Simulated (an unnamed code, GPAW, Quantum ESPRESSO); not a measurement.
# Bands by layer and vacuum level of monolayer T-SnSe2, part 5 of 9

Wanted: the bands by layer, the work function or ionisation potential, and valence spectra of monolayer T-SnSe2. Spin–orbit coupling is left out of the bands unless a step names it.

unnamed code, Quantum ESPRESSO 7.5 and GPAW 26.7.0; DFT, PBE, plane-wave PAW, default files, scalar-relativistic (the session's first sound run).

So far. Step 4 (Bands by layer): The largest force component on a free atom is 0.085 eV/Å. The relaxation held a dispersion term that this run leaves out, so the two needn't agree; the term doesn't enter the levels.

**7. Projected DOS and spectra**

Level of this step: DFT, PBE, plane waves, ultrasoft GBRV pseudopotentials, scalar-relativistic (Quantum ESPRESSO).

projwfc.x splits the states by atom and shell, which the spectra need, since each shell has its own cross section.

projwfc.in reads:

```
&projwfc
  prefix = 'pes'
  outdir = './tmp'
  filpdos = 'pes'
  ngauss = 0
  degauss = 0.00882
  DeltaE = 0.05
  Emin = -31.36
  Emax = 10.64
/
```

The run is started by

```console
$ OMP_NUM_THREADS=1 mpirun -n 8 projwfc.x -in projwfc.in > projwfc.out
```

Output:

```text
[banner, memory and clock lines left out]
Program PROJWFC v.7.5 starts

          URL

     ./tmp/pes.save/

     IMPORTANT: XC functional enforced from input :
     Exchange-correlation= PBE
                           (   1   4   3   4   0   0   0)
     Any further DFT definition will be discarded
     Please, verify this is what you really want

     negative rho (up, down):  3.304E-04 0.000E+00

     Gaussian broadening (read from input): ngauss,degauss=   0    0.008820

     Calling projwave ....
     one sub-group per band group will be used

     linear algebra parallelized on   4 procs

  Problem Sizes
  natomwfc =           17
  nx       =            9
  nbnd     =           21
  nkstot   =           19
  npwx     =          853
  nkb      =           54

     Atomic states used for projection
     (read from pseudopotential files):

     state #   1: atom   1 (Se ), wfc  1 (l=0 m= 1)
     state #   2: atom   1 (Se ), wfc  2 (l=1 m= 1)
     state #   3: atom   1 (Se ), wfc  2 (l=1 m= 2)
     state #   4: atom   1 (Se ), wfc  2 (l=1 m= 3)
     state #   5: atom   2 (Sn ), wfc  1 (l=2 m= 1)
     state #   6: atom   2 (Sn ), wfc  1 (l=2 m= 2)
     state #   7: atom   2 (Sn ), wfc  1 (l=2 m= 3)
     state #   8: atom   2 (Sn ), wfc  1 (l=2 m= 4)
     state #   9: atom   2 (Sn ), wfc  1 (l=2 m= 5)
     state #  10: atom   2 (Sn ), wfc  2 (l=0 m= 1)
     state #  11: atom   2 (Sn ), wfc  3 (l=1 m= 1)
     state #  12: atom   2 (Sn ), wfc  3 (l=1 m= 2)
     state #  13: atom   2 (Sn ), wfc  3 (l=1 m= 3)
     state #  14: atom   3 (Se ), wfc  1 (l=0 m= 1)
     state #  15: atom   3 (Se ), wfc  2 (l=1 m= 1)
     state #  16: atom   3 (Se ), wfc  2 (l=1 m= 2)
     state #  17: atom   3 (Se ), wfc  2 (l=1 m= 3)

 k =   0.0000000000  0.0000000000  0.0000000000
==== e(   1) =   -22.91479 eV ====
     psi = 0.426*[#   8]+0.426*[#   9]+0.073*[#   6]+0.073*[#   7]
    |psi|^2 = 1.000
==== e(   2) =   -22.91479 eV ====
     psi = 0.426*[#   8]+0.426*[#   9]+0.073*[#   6]+0.073*[#   7]
    |psi|^2 = 1.000
==== e(   3) =   -22.87740 eV ====
     psi = 0.998*[#   5]
    |psi|^2 = 1.000
==== e(   4) =   -22.86744 eV ====
     psi = 0.427*[#   6]+0.427*[#   7]+0.073*[#   8]+0.073*[#   9]
    |psi|^2 = 1.000
==== e(   5) =   -22.86744 eV ====
     psi = 0.427*[#   6]+0.427*[#   7]+0.073*[#   8]+0.073*[#   9]
    |psi|^2 = 1.000
==== e(   6) =   -15.24988 eV ====
     psi = 0.348*[#   1]+0.348*[#  14]+0.263*[#  10]+0.019*[#   2]+0.019*[#  15]

    |psi|^2 = 0.998
==== e(   7) =   -13.94317 eV ====
     psi = 0.399*[#   1]+0.399*[#  14]+0.201*[#  11]
    |psi|^2 = 1.000
==== e(   8) =    -7.40266 eV ====
     psi = 0.324*[#  10]+0.209*[#   2]+0.209*[#  15]+0.126*[#   1]+0.126*[#  14]

    |psi|^2 = 0.995
==== e(   9) =    -2.91592 eV ====
     psi = 0.469*[#   2]+0.469*[#  15]+0.047*[#  11]+0.005*[#   1]+0.005*[#  14]

    |psi|^2 = 0.995
==== e(  10) =    -2.21111 eV ====
     psi = 0.202*[#   3]+0.202*[#   4]+0.202*[#  16]+0.202*[#  17]+0.094*[#  12]
          +0.094*[#  13]
    |psi|^2 = 0.993
==== e(  11) =    -2.21111 eV ====
     psi = 0.202*[#   3]+0.202*[#   4]+0.202*[#  16]+0.202*[#  17]+0.094*[#  12]
          +0.094*[#  13]
    |psi|^2 = 0.993
==== e(  12) =    -1.82638 eV ====
     psi = 0.245*[#   3]+0.245*[#   4]+0.245*[#  16]+0.245*[#  17]+0.001*[#   8]
          +0.001*[#   9]
    |psi|^2 = 0.982
==== e(  13) =    -1.82638 eV ====
     psi = 0.245*[#   3]+0.245*[#   4]+0.245*[#  16]+0.245*[#  17]+0.001*[#   8]
          +0.001*[#   9]
    |psi|^2 = 0.982
==== e(  14) =    -0.17145 eV ====
     psi = 0.394*[#  10]+0.249*[#   2]+0.249*[#  15]+0.024*[#   1]+0.024*[#  14]

    |psi|^2 = 0.941
==== e(  15) =     1.36094 eV ====
     psi = 0.702*[#  11]+0.088*[#   1]+0.088*[#  14]+0.024*[#   2]+0.024*[#  15]

    |psi|^2 = 0.926
==== e(  16) =     2.86542 eV ====
     psi = 0.381*[#  12]+0.381*[#  13]+0.046*[#   3]+0.046*[#   4]+0.046*[#  16]
          +0.046*[#  17]
    |psi|^2 = 0.945
[...]
psi = 0.381*[#  12]+0.381*[#  13]+0.046*[#   3]+0.046*[#   4]+0.046*[#  16]
          +0.046*[#  17]
[...]
psi = 0.003*[#  10]
[...]
psi = 0.001*[#  10]
[...]
psi = 0.003*[#  11]
[...]
k =   0.0000000000  0.0962250449  0.0000000000
[...]
psi = 0.412*[#   8]+0.412*[#   9]+0.085*[#   6]+0.085*[#   7]
[...]
psi = 0.415*[#   8]+0.415*[#   9]+0.083*[#   6]+0.083*[#   7]
[...]
psi = 0.992*[#   5]+0.003*[#   6]+0.003*[#   7]
[...]
psi = 0.411*[#   6]+0.411*[#   7]+0.086*[#   8]+0.086*[#   9]+0.005*[#   5]

[...]
psi = 0.416*[#   6]+0.416*[#   7]+0.084*[#   8]+0.084*[#   9]
[...]
psi = 0.346*[#   1]+0.346*[#  14]+0.249*[#  10]+0.018*[#   2]+0.018*[#  15]
          +0.008*[#  12]+0.008*[#  13]+0.001*[#   3]+0.001*[#   4]+0.001*[#  16]
          +0.001*[#  17]
[...]
psi = 0.403*[#   1]+0.403*[#  14]+0.191*[#  11]
[...]
psi = 0.338*[#  10]+0.197*[#   2]+0.197*[#  15]+0.126*[#   1]+0.126*[#  14]
          +0.002*[#   3]+0.002*[#   4]+0.002*[#  16]+0.002*[#  17]
[...]
psi = 0.384*[#   2]+0.384*[#  15]+0.036*[#   3]+0.036*[#   4]+0.036*[#  16]
          +0.036*[#  17]+0.024*[#  11]+0.021*[#  12]+0.021*[#  13]+0.007*[#  10]
          +0.002*[#   1]+0.002*[#  14]
[...]
psi = 0.134*[#   3]+0.134*[#   4]+0.134*[#  16]+0.134*[#  17]+0.121*[#   2]
          +0.121*[#  15]+0.067*[#  12]+0.067*[#  13]+0.039*[#  11]+0.024*[#  10]
          +0.006*[#   1]+0.006*[#  14]
[...]
+0.098*[#  13]
[...]
+0.021*[#   2]+0.021*[#  15]+0.010*[#   1]+0.010*[#  14]+0.008*[#  10]
          +0.003*[#  12]+0.003*[#  13]
[...]
+0.004*[#  13]
[...]
+0.040*[#  16]+0.040*[#  17]+0.017*[#   1]+0.017*[#  14]+0.001*[#  12]
          +0.001*[#  13]
[...]
+0.022*[#   2]+0.022*[#  15]+0.020*[#   3]+0.020*[#   4]+0.020*[#  16]
          +0.020*[#  17]
[...]
+0.041*[#  17]+0.030*[#  11]+0.009*[#   2]+0.009*[#  15]+0.008*[#   1]
          +0.008*[#  14]+0.001*[#  10]
[...]
+0.050*[#  17]
[...]
psi = 0.006*[#  12]+0.006*[#  13]+0.001*[#  10]
[...]
psi = 0.006*[#  11]
[...]
k =   0.0000000000  0.1924500897  0.0000000000
[...]
psi = 0.376*[#   8]+0.376*[#   9]+0.123*[#   6]+0.123*[#   7]
[...]
k =   0.0833333333  0.1443375673  0.0000000000
[...]
psi = 0.387*[#   8]+0.387*[#   9]+0.110*[#   6]+0.110*[#   7]
[...]
psi = 0.388*[#   6]+0.388*[#   7]+0.111*[#   8]+0.111*[#   9]
[...]
psi = 0.411*[#   1]+0.411*[#  14]+0.172*[#  11]
[...]
+0.008*[#   3]+0.008*[#   4]+0.008*[#  16]+0.008*[#  17]
[...]
+0.100*[#  13]+0.092*[#   2]+0.092*[#  15]+0.046*[#  10]
[...]
psi = 0.009*[#  12]+0.009*[#  13]+0.004*[#  11]
[...]
psi = 0.012*[#  12]+0.012*[#  13]+0.001*[#  10]
[...]
k =   0.0833333333  0.2405626122  0.0000000000
[...]
+0.023*[#   3]+0.023*[#   4]+0.023*[#  16]+0.023*[#  17]
[...]
+0.006*[#  16]+0.006*[#  17]+0.001*[#   1]+0.001*[#  14]
[...]
+0.002*[#  10]+0.002*[#  16]+0.002*[#  17]
[...]
k =   0.0833333333  0.3367876570  0.0000000000
[...]
+0.049*[#   3]+0.049*[#   4]+0.049*[#  16]+0.049*[#  17]
[...]
+0.001*[#   4]+0.001*[#  16]+0.001*[#  17]
[...]
k =   0.0833333333  0.4330127019  0.0000000000
[...]
psi = 0.001*[#  10]
[...]
k =   0.0833333333  0.5292377468  0.0000000000
[...]
k =   0.1666666667  0.2886751346  0.0000000000
[...]
psi = 0.302*[#   6]+0.302*[#   7]+0.197*[#   8]+0.197*[#   9]
[...]
+0.003*[#  14]+0.001*[#   6]+0.001*[#   7]
[...]
+0.091*[#  17]+0.008*[#  12]+0.008*[#  13]
[...]
psi = 0.005*[#  12]+0.005*[#  13]+0.004*[#   2]+0.004*[#  15]
[...]
k =   0.1666666667  0.3849001795  0.0000000000
[...]
k =   0.1666666667  0.4811252243  0.0000000000
[...]
+0.001*[#   4]+0.001*[#  16]+0.001*[#  17]
[...]
psi = 0.003*[#  10]+0.001*[#  11]
[...]
k =   0.1666666667  0.5773502692  0.0000000000
[...]
psi = 0.374*[#   6]+0.374*[#   7]+0.123*[#   8]+0.123*[#   9]
[...]
psi = 0.376*[#   8]+0.376*[#   9]+0.124*[#   6]+0.124*[#   7]
[...]
psi = 0.002*[#   2]+0.002*[#  15]
[...]
psi = 0.005*[#  10]
[...]
k =   0.2500000000  0.4330127019  0.0000000000
[...]
+0.003*[#  14]+0.001*[#   2]+0.001*[#  15]
[...]
+0.001*[#   1]+0.001*[#  14]
[...]
psi = 0.269*[#   8]+0.269*[#   9]+0.231*[#   6]+0.231*[#   7]
[...]
+0.002*[#   6]+0.002*[#   7]+0.001*[#   8]+0.001*[#   9]
[...]
+0.035*[#   1]+0.035*[#  14]+0.014*[#   2]+0.014*[#  15]
[...]
+0.094*[#  12]+0.094*[#  13]+0.027*[#   2]+0.027*[#  15]
[...]
+0.158*[#  17]+0.012*[#  10]+0.001*[#   6]+0.001*[#   7]
[...]
+0.070*[#  17]+0.001*[#   1]+0.001*[#  14]
[...]
+0.028*[#   2]+0.028*[#  15]+0.002*[#  12]+0.002*[#  13]
[...]
+0.008*[#  14]
[...]
psi = 0.004*[#  10]
[...]
psi = 0.009*[#  12]+0.009*[#  13]+0.001*[#  11]
[...]
+0.004*[#  16]+0.004*[#  17]+0.001*[#   2]+0.001*[#  15]
[...]
k =   0.2500000000  0.5292377468  0.0000000000
[...]
+0.003*[#  14]+0.002*[#   5]+0.001*[#   2]+0.001*[#  15]
[...]
+0.001*[#   1]+0.001*[#  14]
[...]
+0.001*[#  16]+0.001*[#  17]
[...]
+0.001*[#   2]+0.001*[#  15]
[...]
+0.011*[#   1]+0.011*[#  14]+0.004*[#   2]+0.004*[#  15]
[...]
+0.015*[#  14]
[...]
+0.005*[#  10]+0.002*[#  11]
[...]
+0.015*[#  14]
[...]
+0.002*[#  14]+0.001*[#   6]+0.001*[#   7]
[...]
+0.002*[#  14]
[...]
+0.016*[#   2]+0.016*[#  15]
[...]
+0.002*[#  11]
[...]
+0.003*[#  14]
[...]
psi = 0.003*[#  10]
[...]
+0.001*[#   4]+0.001*[#  16]+0.001*[#  17]
[...]
psi = 0.003*[#  12]+0.003*[#  13]
[...]
k =   0.3333333333  0.5773502692  0.0000000000
[...]
+0.002*[#  14]
[...]
+0.002*[#  14]
[...]
psi = 0.323*[#   8]+0.323*[#   9]+0.176*[#   6]+0.176*[#   7]
[...]
psi = 0.323*[#   8]+0.323*[#   9]+0.176*[#   6]+0.176*[#   7]
[...]
psi = 1.000*[#   5]
[...]
+0.002*[#   6]+0.002*[#   7]+0.002*[#  15]+0.001*[#   8]+0.001*[#   9]

[...]
+0.002*[#   6]+0.002*[#   7]+0.002*[#  15]+0.001*[#   8]+0.001*[#   9]

[...]
+0.113*[#  17]+0.095*[#   2]+0.095*[#  15]+0.027*[#   1]+0.027*[#  14]

[...]
+0.113*[#  17]+0.095*[#   2]+0.095*[#  15]+0.027*[#   1]+0.027*[#  14]

[...]
psi = 0.297*[#   2]+0.297*[#  15]+0.095*[#   3]+0.095*[#   4]+0.095*[#  16]
          +0.095*[#  17]+0.007*[#  12]+0.007*[#  13]+0.003*[#   1]+0.003*[#  14]
          +0.001*[#   6]+0.001*[#   7]
[...]
psi = 0.297*[#   2]+0.297*[#  15]+0.095*[#   3]+0.095*[#   4]+0.095*[#  16]
          +0.095*[#  17]+0.007*[#  12]+0.007*[#  13]+0.003*[#   1]+0.003*[#  14]
          +0.001*[#   6]+0.001*[#   7]
[...]
==== e(  14) =     0.03505 eV ====
     psi = 0.330*[#  10]+0.158*[#   3]+0.158*[#   4]+0.158*[#  16]+0.158*[#  17]

    |psi|^2 = 0.962
==== e(  15) =     3.46521 eV ====
     psi = 0.240*[#  12]+0.240*[#  13]+0.095*[#   2]+0.095*[#  15]+0.037*[#   3]
          +0.037*[#   4]+0.037*[#  16]+0.037*[#  17]+0.020*[#   1]+0.020*[#  14]

    |psi|^2 = 0.859
==== e(  16) =     3.46521 eV ====
     psi = 0.240*[#  12]+0.240*[#  13]+0.095*[#   2]+0.095*[#  15]+0.037*[#   3]
          +0.037*[#   4]+0.037*[#  16]+0.037*[#  17]+0.020*[#   1]+0.020*[#  14]

    |psi|^2 = 0.859
==== e(  17) =     4.82199 eV ====
     psi = 0.544*[#  11]+0.085*[#   3]+0.085*[#   4]+0.085*[#  16]+0.085*[#  17]

    |psi|^2 = 0.885
==== e(  18) =     6.38475 eV ====
     psi = 0.012*[#  10]+0.002*[#   3]+0.002*[#   4]+0.002*[#  16]+0.002*[#  17]

    |psi|^2 = 0.020
==== e(  19) =     6.97765 eV ====
     psi = 0.002*[#  12]+0.002*[#  13]
    |psi|^2 = 0.006
==== e(  20) =     6.97768 eV ====
     psi = 0.002*[#  12]+0.002*[#  13]
    |psi|^2 = 0.007
==== e(  21) =     7.01487 eV ====
     psi = 0.058*[#  11]+0.004*[#   3]+0.004*[#   4]+0.004*[#  16]+0.004*[#  17]

    |psi|^2 = 0.076

Lowdin Charges:

     Atom #   1: total charge =   6.2735, s =  1.8685,
     Atom #   1: total charge =   6.2735, p =  4.4050, pz=  1.5482, px=  1.4284, py=  1.4284,
     Atom #   1: total charge =   6.2735, d =  0.0000, dz2=  0.0000, dxz=  0.0000, dyz=  0.0000, dx2-y2=  0.0000, dxy=  0.0000,
     Atom #   2: total charge =  13.3501, s =  1.2784,
     Atom #   2: total charge =  13.3501, p =  2.0734, pz=  0.6856, px=  0.6939, py=  0.6939,
     Atom #   2: total charge =  13.3501, d =  9.9983, dz2=  1.9997, dxz=  1.9997, dyz=  1.9997, dx2-y2=  1.9996, dxy=  1.9996,
     Atom #   3: total charge =   6.2735, s =  1.8685,
     Atom #   3: total charge =   6.2735, p =  4.4050, pz=  1.5482, px=  1.4284, py=  1.4284,
     Atom #   3: total charge =   6.2735, d =  0.0000, dz2=  0.0000, dxz=  0.0000, dyz=  0.0000, dx2-y2=  0.0000, dxy=  0.0000,
     Spilling Parameter:   0.0040
```

Hardware: 8 MPI ranks of AMD EPYC 9B14 (Zen 4), shared host.

Numbers from this step:

```yaml
gap_from_the_dos_mesh: 0.776 eV
share_of_occupied_states_in_no_projected_shell: 0.0038 of the occupied states in the window
```

The DOS has structure finer than the step of the table below, so its rows give means over 1 eV, whole bins alone (the curve runs from -21.5 to 6.97 eV). Peaks (eV: height): total -21.1: 42.1, -11.6: 5.36, -0.7: 5.57, 5.4: 5.73; Se 4p -3.0: 1.57, -2.4: 2.77, -0.7: 5.29, 5.4: 1.68; Se 4s -11.6: 4.86; Sn 5p -3.0: 0.716, -2.4: 1.03, 4.5: 1.55, 5.4: 2.62; Sn 5s -13.3: 0.176, -6.9: 1.42, 1.9: 0.852, 2.3: 0.548.

DOS against E, zero at the valence-band maximum; means over each step; values in states/eV/cell:

```
E (eV)   total    Se 4p    Se 4s    Sn 5p    Sn 5s    Sn 4d
   -21    9.99   0.0152   0.0125  0.00134   1.6e-4     9.96
   -20       0        0        0        0        0        0
   -19       0        0        0        0        0        0
   -18       0        0        0        0        0        0
   -17       0        0        0        0        0        0
   -16       0        0        0        0        0        0
   -15       0        0        0        0        0        0
   -14  0.0290  0.00117   0.0201   4.4e-4  0.00723        0
   -13   0.825   0.0369    0.576   0.0699    0.140   3.1e-4
   -12    2.84   0.0301     2.40    0.329   0.0635   0.0108
   -11   0.311  0.00148    0.284   0.0178  0.00477  0.00217
   -10       0        0        0        0        0        0
    -9       0        0        0        0        0        0
    -8       0        0        0        0        0        0
    -7    1.05    0.372   0.0745  0.00125    0.600   6.0e-4
    -6   0.934    0.324    0.193   7.9e-4    0.412   3.6e-4
    -5  0.0204  0.00984  0.00319  0.00327  0.00395        0
    -4    1.34    0.833   0.0449    0.455   8.4e-4   8.8e-4
    -3    1.65     1.09   0.0531    0.481   0.0139  0.00138
    -2    2.16     1.55   0.0511    0.518   0.0142  0.00144
    -1    3.36     3.12   0.0223    0.171   0.0164  0.00715
     0    1.48     1.43  0.00340   0.0249  0.00161  0.00389
     1   0.572    0.330  0.00346   0.0146    0.194   2.9e-4
     2    1.42    0.853  0.00841   0.0363    0.472   3.7e-4
     3  0.0394  0.00501  0.00569   0.0250   8.8e-4        0
     4    1.15    0.251   0.0888    0.662  0.00947   4.7e-5
     5    3.18    0.883   0.0892     1.63  0.00500   9.2e-5
     6    3.40    0.555   0.0288    0.950  0.00435   9.9e-5
```

[end of part 5 of 9]

[Logs are printed without paths, hosts, clocks, repeated set-up lines and the standing remarks that a program may print on its own settings, such as how far it seeks lower states.]

[Hosts, paths, dates, database ids (printed as entryN), source tags and the programs' standing remarks are cut or masked in the printed files.]

[Maps of the electrostatic potential energy from the unnamed code leave out the sawtooth potential of an applied field or a dipole correction, so their vacuum need not be flat; work functions include it.]
